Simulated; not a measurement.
# BaZrO3 (Pm-3m): converging the G0W0 gap

Wanted: a G0W0 gap for BaZrO3 (Pm-3m) that is converged in bands and cutoff, or an estimate of the limit.

Program: an electronic-structure code. Level of theory: G0W0 on PBE, plane waves, PAW. Results are calculated unless marked as measured.

**1. Set-up**

The structure is cubic, space group Pm-3m (No. 221). The conventional cell has a = 4.191 Å, b = 4.191 Å, c = 4.191 Å, α = 90.00°, β = 90.00°, γ = 90.00°. Nearest to Ba lie 12 O at 2.96 Å. Zr has 6 O at 2.10 Å nearest. Nearest to O lie 2 Zr at 2.10 Å and 4 Ba at 2.96 Å. Farther neighbours and most contacts between anions are not listed.

The cell and positions come from the Crystallography Open Database and are kept as given unless a step says otherwise. Spin-orbit coupling is left out unless a step names it. The default PAW set here is soft_2. Its files were made with PBE.

**2. 77 empty bands, screening to 60 eV**

G0W0 replaces the xc potential by the self-energy, built once from these orbitals. Only a window of levels is corrected, while the sums run over the empty bands that the input names.

File input.yaml:

```yaml
crystal:
  lattice:
    - [4.19134, 0.0, 0.0]
    - [0.0, 4.19134, 0.0]
    - [0.0, 0.0, 4.19134]
  atoms:
    - { symbol: Ba, position: [0.0, 0.0, 0.0] }
    - { symbol: Zr, position: [0.5, 0.5, 0.5] }
    - { symbol: O, position: [0.0, 0.5, 0.5] }
    - { symbol: O, position: [0.5, 0.0, 0.5] }
    - { symbol: O, position: [0.5, 0.5, 0.0] }
kpoints:
  mp_grid: { grid: [4, 4, 4] }
hamiltonian:
  xc: pbe
scf:
  occupations: { method: fixed }
gw:
  n_empty_bands: 77
  ecut_chi: 60
  qp_bands: [v2, c2]
  qp_kpoints: band_edges
  screening: { model: contour_deformation }
```

Started as:

```console
dft run input.yaml --threads 3 --pin off --max-ram 64512MiB --backend cuda --events-out ev --progress --plain --runs-dir out --devices 1 --max-vram 24GiB  # rebuilt from the run's record
```

Numbers of over 12 decimals in the logs are rounded to 6 here.

The log of the run:

```text
GPUs: using 1 of 1 available (devices: 1).
Engine: dft, x86_64-unknown-linux-gnu
Pseudopotentials: kind: paw
Pseudopotential: Ba, paw, valence charge 10, recommended cutoff 420 eV (normal), Ba.paw
Pseudopotential: Zr, paw, valence charge 12, recommended cutoff 420 eV (normal), Zr.paw
Pseudopotential: O, paw, valence charge 6, recommended cutoff 420 eV (normal), O.paw
Functional definition: PBE
  parameter kappa = 0.804
  parameter beta = 0.066725
  exchange = pbe_x(kappa = kappa, mu = beta*pi^2/3)
  correlation = pbe_c(beta = beta)
device memory: the entry about to start is reckoned to put 0.6 GiB on a device that reports 73.8 GiB free (of which the cap on the GPU budget leaves the run 24.0 GiB)
GPU FFT provider: cuFFT
GPU libraries: cuBLAS 13.8.2, cuFFT 12.4.0, cuSOLVER 12.3.4
Crystal: 5 atoms, lattice volume = 73.631 Å³
Basis set: ecut = 420 eV, 1419 PW (Γ)
Bands: 25, of which v1, the nominal top of the filled ones, is band 20 counted from 1 (19 counted from 0)
Symmetry: 48 space group operations
Space group: Pm-3m (ITA 221), of the structure as read, at distance tolerance 4.2e-5 Å
k-points: 10 of 64
Non-local potential: Ba, projectors of the file, l = 0: 3, l = 1: 2, l = 2: 2, l = 3: 2
Non-local potential: Zr, projectors of the file, l = 0: 3, l = 1: 2, l = 2: 2, l = 3: 2
Non-local potential: O, projectors of the file, l = 0: 2, l = 1: 2, l = 2: 1
PAW form: soft (Blöchl's): semilocal exchange-correlation on the pseudo side does not see the compensation charge
PAW one-centre angular grid: Ba, 194 points (default); XC on 64 Gauss nodes
PAW one-centre angular grid: Zr, 590 points (default); XC on 64 Gauss nodes
PAW one-centre angular grid: O, 110 points (default); XC on 64 Gauss nodes
Initial density: superposition of atomic densities (neutral atoms: chi_scale 0, normalization atom), corrected by the library's trained network
Initial wavefunctions: pseudopotential atomic-orbital guess
GPU buffer pool allocated for 27000 grid points (all kernels)
GPU transforms: local potential and band sums: pruned to the plane-wave sphere, on 30×30×30
Functional: x = pbe(κ = 0.804, μ = 0.219515), c = pbe(β = 0.066725)
SCF iter   1: F=—  HF=-11844.660327 eV  |F-HF|=—  |Δ(HF+E_count)|=         —  Δρ=6.78e-4  dr2=9.52e-5  ethr=1.77e-3  ⟨swp⟩=4.1  Hψ=1090  notcnv=0  defer=22
preconditioner: auto → Resta (q_TF=auto, 2.464 Å⁻¹)  ε∞=3.7  [insulator: Δε(μ)=3.227 eV  Ē_g=16.153 eV  n_scr=18 (ndim 8)  ℏωp=26.7 eV  f_vac=0.000  ε∞_Penn≈3.7]
SCF iter   2: F=—  HF=-11844.660562 eV  |F-HF|=—  |Δ(HF+E_count)|=   2.36e-4  Δρ=4.15e-4  dr2=5.18e-5  ethr=2.38e-7  ⟨swp⟩=3.0  Hψ=618  notcnv=0  defer=26
SCF iter   3: F=—  HF=-11844.660684 eV  |F-HF|=—  |Δ(HF+E_count)|=   1.21e-4  Δρ=2.40e-4  dr2=2.74e-5  ethr=1.29e-7  ⟨swp⟩=2.0  Hψ=390  notcnv=0  defer=27
SCF iter   4: F=—  HF=-11844.660690 eV  |F-HF|=—  |Δ(HF+E_count)|=   6.12e-6  Δρ=6.33e-5  dr2=1.45e-6  ethr=6.86e-8  ⟨swp⟩=2.0  Hψ=333  notcnv=0  defer=27
SCF iter   5: F=—  HF=-11844.660692 eV  |F-HF|=—  |Δ(HF+E_count)|=   1.87e-6  Δρ=1.48e-5  dr2=1.23e-7  ethr=3.63e-9  ⟨swp⟩=2.2  Hψ=413  notcnv=0  defer=29
SCF iter   6: F=-11844.660692 eV  HF=-11844.660692 eV  |F-HF|=4.03e-9  |Δ(HF+E_count)|=   1.68e-8  Δρ=2.87e-6  dr2=6.47e-9  ethr=2.50e-10  ⟨swp⟩=9.0  Hψ=1066  notcnv=0
SCF 1 converged in 6 iterations: F = -11844.660692 eV  dr2 = 6.47e-9
  greatest PAW one-centre occupation: 0.995 electrons in one spin orbital (limit 2), on the Zr atom at site 1 (counted from 0), in its partial waves of l = 0
device memory: the entry about to start is reckoned to put 0.7 GiB on a device that reports 73.6 GiB free (of which the cap on the GPU budget leaves the run 24.0 GiB)
NSCF: frozen V_eff on 10 k-points, pencils in batches of 32, up to order 100
the band table was solved once the SCF had ended and its energy, with any forces and stress, was formed, with the checks that follow a solve (1141 applications of the Hamiltonian). They found nothing against the state; the energy, forces and stress were not computed again (output.eigenvalues in the input reference)
device memory: the entry about to start is reckoned to put 2.2 GiB on a device that reports 72.9 GiB free (of which the cap on the GPU budget leaves the run 24.0 GiB)
NSCF: frozen V_eff on 10 k-points
G₀W₀ screening: q 1/10
[... further progress lines ...]
SCF converged after 6 iterations
Free energy (F): -11844.660692 eV
Harris-Foulkes:  -11844.660692 eV  (|F-HF|=4.03e-9)
Internal energy: -11844.660692 eV  (E = F + TS)
E sigma→0 (E₀):  -11844.660692 eV
Fermi energy:    9.832809 eV
--- Per-component energies (eV) ---
  E_band       = -90.941181
  E_kinetic    = 1034.061787
  E_local      = -1940.215959  (includes V_loc(G=0)·N_el)
  E_nonlocal   = 275.947523
  E_hartree    = 688.064428
  E_xc         = -556.321668
  E_vxc        = -615.808301  (∫ρ·V_xc dr)
  E_paw        = -8652.427179  (= ΣΔE_a)
  E_vpaw       = -221.060337  (= ΣTr[D̂ρ^β])
  E_aug_tail   = 0.007366  (compensation charges beyond the density's cutoff)
  E_ewald      = -2693.776990
  E_smearing   = -0.000000  (= −TS)
  E_closure    = -0.000000  (closes the sum)
  Σ components = -11844.660692   (vs F -11844.660692, Δ=0.00e0)
--- Band table (eV; the first three rows and the last of 10) ---
  k-point 0: bands = [... 16 lower, 8.8343, 9.6370, 9.6370, 9.6370, 13.0668, 13.0668, 13.0668, 14.5816, ... 1 higher]
  k-point 1: bands = [... 16 lower, 8.4886, 8.5865, 9.4899, 9.4899, 13.2353, 14.2512, 14.2512, 15.4179, ... 1 higher]
  k-point 2: bands = [... 16 lower, 8.1127, 8.1947, 9.4072, 9.4072, 13.4330, 15.5478, 15.5478, 16.3475, ... 1 higher]
  k-point 9: bands = [... 16 lower, 7.3392, 9.8328, 9.8328, 9.8328, 15.9012, 15.9012, 15.9012, 16.8255, ... 1 higher]
--- G₀W₀: contour deformation, 6 samples at zero and on the imaginary axis and 1 off it, 64 q-points, 77 empty bands' worth ---
  eigenvalues of the whole cell's RPA ε∞ on this k-mesh (on a slab, of 1 + 4πα/V) = 4.7911, 4.7911, 4.7911; static W/v taken at q = 0 is 0.208718
  bands read: the sum over 97 bands ends inside a degenerate multiplet in 1 slot, whose members it reads at an even weight; the widest, k=0: bands 97 to 99 (counted from 1) at 1/3 each
  gw.qp_kpoints: band_edges: 8 of 10 stored k-points solved, in 1 pass; an edge of the gap read off the rows below is read off those points alone
    valence top: of the k-points left out ik 3 came nearest to being solved in a further pass, in band 20 (counted from 1, as in the quasiparticle table): it holds the edge there only if its correction is more favourable than any solved in that band by at least 0.488 eV; those differ by 0.105 eV
    conduction bottom: of the k-points left out ik 3 came nearest to being solved in a further pass, in band 21 (counted from 1, as in the quasiparticle table): it holds the edge there only if its correction is more favourable than any solved in that band by at least 1.074 eV; those differ by 0.579 eV
    ik  band        ε_KS         Σx   Σc(E_QP)       V_xc       Z   E_QP_lin       E_QP  E_QP is
     0    19      9.6370   -26.4403     4.9756   -21.2626  0.7600     9.4342     9.4348  root
     0    20      9.6370   -26.4403     4.9756   -21.2626  0.7600     9.4342     9.4348  root
     0    21     13.0668    -9.5629    -4.3812   -15.1695  0.8170    14.3076    14.2922  root
     0    22     13.0668    -9.5629    -4.3812   -15.1695  0.8170    14.3076    14.2922  root
     1    19      9.4899   -26.4630     4.9976   -21.2396  0.7601     9.2635     9.2642  root
     1    20      9.4899   -26.4630     4.9976   -21.2396  0.7601     9.2635     9.2642  root
     1    21     13.2353    -9.7662    -4.4755   -15.5204  0.8146    14.5314    14.5140  root
     1    22     14.2512   -11.1355    -4.3849   -16.9231  0.8010    15.6782    15.6539  root
     2    19      9.4072   -26.6002     5.0533   -21.3041  0.7600     9.1637     9.1645  root
     2    20      9.4072   -26.6002     5.0533   -21.3041  0.7600     9.1637     9.1645  root
     2    21     13.4330   -10.0640    -4.6030   -16.0176  0.8113    14.8041    14.7836  root
     2    22     15.5478   -12.5469    -4.8531   -19.0368  0.7785    17.2319    17.1845  root
     4    19      9.1804   -26.6134     5.0465   -21.2895  0.7614     8.9021     8.9031  root
     4    20      9.3957   -24.8501     4.8117   -19.7310  0.7537     9.0869     9.0882  root
     4    21     14.4845   -11.5322    -4.5420   -17.5613  0.7962    16.0009    15.9715  root
     4    22     15.5327   -12.7079    -4.7254   -19.0613  0.7788    17.2060    17.1606  root
     5    19      9.0648   -26.8005     5.1217   -21.3746  0.7613     8.7593     8.7606  root
     5    20      9.7849   -25.3642     4.8491   -20.2764  0.7544     9.5455     9.5463  root
     5    21     15.5397   -12.8707    -4.6648   -19.1633  0.7782    17.2124    17.1674  root
     5    22     15.5397   -12.8707    -4.6648   -19.1633  0.7782    17.2124    17.1674  root
     7    19      9.3031   -24.6951     4.8041   -19.5622  0.7537     8.9728     8.9743  root
     7    20      9.4067   -24.7713     4.8141   -19.6553  0.7531     9.1035     9.1048  root
     7    21     15.1078   -11.6974    -4.6008   -17.8145  0.7909    16.6578    16.6241  root
     7    22     15.7646   -11.2933    -4.6829   -17.4687  0.7884    17.2926    17.2570  root
     8    19      9.3560   -24.7951     4.8168   -19.6652  0.7536     9.0414     9.0428  root
     8    20      9.8090   -25.4282     4.8521   -20.3473  0.7545     9.5795     9.5802  root
     8    21     15.8659   -11.9839    -4.6312   -18.1691  0.7834    17.4601    17.4200  root
     8    22     15.8659   -11.9839    -4.6312   -18.1691  0.7834    17.4601    17.4200  root
     9    19      9.8328   -25.4957     4.8560   -20.4220  0.7545     9.6144     9.6150  root
     9    20      9.8328   -25.4957     4.8560   -20.4220  0.7545     9.6144     9.6150  root
     9    21     15.9012    -7.5861    -4.0551   -12.6896  0.8310    16.9605    16.9496  root
     9    22     15.9012    -7.5861    -4.0551   -12.6896  0.8310    16.9605    16.9496  root
```

Run time: 7 s. Hardware: 1 × NVIDIA H100 80GB HBM3 (shared by 3 runs) with 3 threads of AMD EPYC 7R13 (Zen 3), shared host; peak memory 1.1 GiB; 9 s of CPU time.

This step gave:

```yaml
bands_summed: 97
rpa_eps_infinity_on_this_mesh_eigenvalues: 4.791, 4.791, 4.791
plane_waves_in_the_screening_matrix: 81
q_points_in_the_mesh: 64
g0w0_gap_on_the_mesh: 4.677 eV
k_of_the_valence_top: -0.5, -0.5, -0.5
k_of_the_conduction_bottom: 0, 0, 0
starting_gap_on_the_mesh: 3.234 eV
z_at_the_valence_top: 0.7545
z_at_the_conduction_bottom: 0.8170
least_direct_g0w0_gap_on_the_computed_points: 4.857 eV
```

The gap on the mesh goes from 3.23 eV to 4.68 eV, a correction of +1.44 eV. Between the two edge states, bare exchange in place of the xc potential would open the gap by 10.68 eV, and correlation takes back 9.24 eV.

**3. 219 empty bands, screening to 120 eV**

Another rung: the empty bands reach about as high as the screening cutoff, so the two stay in balance.

input.yaml: that of step 2 with these lines changed.

```diff
@@ -18,4 +18,4 @@
 gw:
-  n_empty_bands: 77
-  ecut_chi: 60
+  n_empty_bands: 219
+  ecut_chi: 120
   qp_bands: [v2, c2]
```

The log of the run:

```text
GPUs: using 1 of 1 available (devices: 1).
[...]
GPU FFT provider: cuFFT
GPU libraries: cuBLAS 13.8.2, cuFFT 12.4.0, cuSOLVER 12.3.4
Crystal: 5 atoms, lattice volume = 73.631 Å³
Basis set: ecut = 420 eV, 1419 PW (Γ)
Bands: 25, of which v1, the nominal top of the filled ones, is band 20 counted from 1 (19 counted from 0)
Symmetry: 48 space group operations
[...]
k-points: 10 of 64
[...]
GPU buffer pool allocated for 27000 grid points (all kernels)
[...]
SCF iter   1: F=—  HF=-11844.660327 eV  |F-HF|=—  |Δ(HF+E_count)|=         —  Δρ=6.78e-4  dr2=9.52e-5  ethr=1.77e-3  ⟨swp⟩=4.1  Hψ=1090  notcnv=0  defer=22
[...]
SCF iter   6: F=-11844.660692 eV  HF=-11844.660692 eV  |F-HF|=4.03e-9  |Δ(HF+E_count)|=   1.68e-8  Δρ=2.87e-6  dr2=6.47e-9  ethr=2.50e-10  ⟨swp⟩=9.0  Hψ=1066  notcnv=0
SCF 1 converged in 6 iterations: F = -11844.660692 eV  dr2 = 6.47e-9
[...]
NSCF: frozen V_eff on 10 k-points, pencils in batches of 32, up to order 100
[...]
NSCF: frozen V_eff on 10 k-points
G₀W₀ screening: q 1/10
[... further progress lines ...]
SCF converged after 6 iterations
Free energy (F): -11844.660692 eV
[...]
Internal energy: -11844.660692 eV  (E = F + TS)
E sigma→0 (E₀):  -11844.660692 eV
Fermi energy:    9.832809 eV
[...]
--- Band table (eV; the first three rows and the last of 10) ---
  k-point 0: bands = [... 16 lower, 8.8343, 9.6370, 9.6370, 9.6370, 13.0668, 13.0668, 13.0668, 14.5816, ... 1 higher]
  k-point 1: bands = [... 16 lower, 8.4886, 8.5865, 9.4899, 9.4899, 13.2353, 14.2512, 14.2512, 15.4179, ... 1 higher]
  k-point 2: bands = [... 16 lower, 8.1127, 8.1947, 9.4072, 9.4072, 13.4330, 15.5478, 15.5478, 16.3475, ... 1 higher]
  k-point 9: bands = [... 16 lower, 7.3392, 9.8328, 9.8328, 9.8328, 15.9012, 15.9012, 15.9012, 16.8255, ... 1 higher]
[...]
0    19      9.6370   -26.4403     4.6318   -21.2626  0.7536     9.0871     9.0910  root
     0    20      9.6370   -26.4403     4.6318   -21.2626  0.7536     9.0871     9.0910  root
     0    21     13.0668    -9.5629    -4.7423   -15.1695  0.8131    13.9384    13.9311  root
     0    22     13.0668    -9.5629    -4.7423   -15.1695  0.8131    13.9384    13.9311  root
     1    19      9.4899   -26.4630     4.6543   -21.2396  0.7542     8.9165     8.9208  root
     1    20      9.4899   -26.4630     4.6543   -21.2396  0.7542     8.9165     8.9208  root
     1    21     13.2353    -9.7662    -4.8435   -15.5204  0.8106    14.1545    14.1460  root
     1    22     14.2512   -11.1355    -4.7778   -16.9231  0.7956    15.2729    15.2609  root
[...]
9    19      9.8328   -25.4957     4.5535   -20.4220  0.7463     9.3089     9.3125  root
     9    20      9.8328   -25.4957     4.5535   -20.4220  0.7463     9.3089     9.3125  root
     9    21     15.9012    -7.5861    -4.3619   -12.6896  0.8276    16.6481    16.6428  root
     9    22     15.9012    -7.5861    -4.3619   -12.6896  0.8276    16.6481    16.6428  root
```

It took 14 s on 1 × NVIDIA H100 80GB HBM3 (shared by 3 runs) with 3 threads; peak memory 1.2 GiB; 19 s of CPU time.

This step gave:

```
bands summed                                 : 239
RPA ε∞ on this mesh (eigenvalues)            : 4.747, 4.747, 4.747
plane waves in the screening matrix          : 251
q-points in the mesh                         : 64
G0W0 gap on the mesh                         : 4.619 eV
k of the valence top                         : -0.5, -0.5, -0.5
k of the conduction bottom                   : 0, 0, 0
starting gap on the mesh                     : 3.234 eV
Z at the valence top                         : 0.7463
Z at the conduction bottom                   : 0.8131
least direct G0W0 gap on the computed points : 4.840 eV
```

Against the run with 4×4×4 mesh, 77 empty bands, screening to 60 eV, the gap moves by −0.06 eV.

**4. 472 empty bands, screening to 200 eV**

input.yaml: that of step 3 with these lines changed.

```diff
@@ -18,4 +18,4 @@
 gw:
-  n_empty_bands: 219
-  ecut_chi: 120
+  n_empty_bands: 472
+  ecut_chi: 200.0
   qp_bands: [v2, c2]
```

The log of the run:

```text
GPUs: using 1 of 1 available (devices: 1).
[...]
GPU FFT provider: cuFFT
GPU libraries: cuBLAS 13.8.2, cuFFT 12.4.0, cuSOLVER 12.3.4
Crystal: 5 atoms, lattice volume = 73.631 Å³
Basis set: ecut = 420 eV, 1419 PW (Γ)
Bands: 25, of which v1, the nominal top of the filled ones, is band 20 counted from 1 (19 counted from 0)
Symmetry: 48 space group operations
[...]
k-points: 10 of 64
[...]
1    22     14.2512   -11.1355    -4.9431   -16.9231  0.7939    15.1039    15.0957  root
[...]
9    19      9.8328   -25.4957     4.3108   -20.4220  0.7417     9.0616     9.0698  root
     9    20      9.8328   -25.4957     4.3108   -20.4220  0.7417     9.0616     9.0698  root
     9    21     15.9012    -7.5861    -4.4779   -12.6896  0.8267    16.5305    16.5269  root
     9    22     15.9012    -7.5861    -4.4779   -12.6896  0.8267    16.5305    16.5269  root
[key lines of the parts left out:]
SCF converged after 6 iterations
Free energy (F): -11844.660692 eV
Fermi energy:    9.832809 eV
```

The job ended after 14 s (1 × NVIDIA H100 80GB HBM3 (shared by 3 runs) with 3 threads; peak memory 1.6 GiB).

Numbers from this step:

```
bands summed                                 : 492
RPA ε∞ on this mesh (eigenvalues)            : 4.734, 4.734, 4.734
plane waves in the screening matrix          : 461
G0W0 gap on the mesh                         : 4.728 eV
k of the valence top                         : -0.5, -0.5, -0.5
k of the conduction bottom                   : 0, 0, 0
starting gap on the mesh                     : 3.234 eV
least direct G0W0 gap on the computed points : 4.978 eV
```

Against the run with 4×4×4 mesh, 219 empty bands, screening to 120 eV, the gap moves by +0.11 eV.

(Part 1 of 2 ends here.)

[Paths, hosts, dates, memory and timing lines, banners, echoed tables and standing remarks are left out of the program output.]

[Logs are printed without paths, hosts, clocks, repeated set-up lines and the standing remarks that a program may print on its own settings, such as how far it seeks lower states.]

[Runs of the session that timed out or met a known fault of the program may be left out.]

[Cells called generated may have been cut or substituted from an entry of the Crystallography Open Database or the Materials Project.]

[Hosts, paths, dates, database ids (printed as entryN), source tags and the programs' standing remarks are cut or masked in the printed files.]
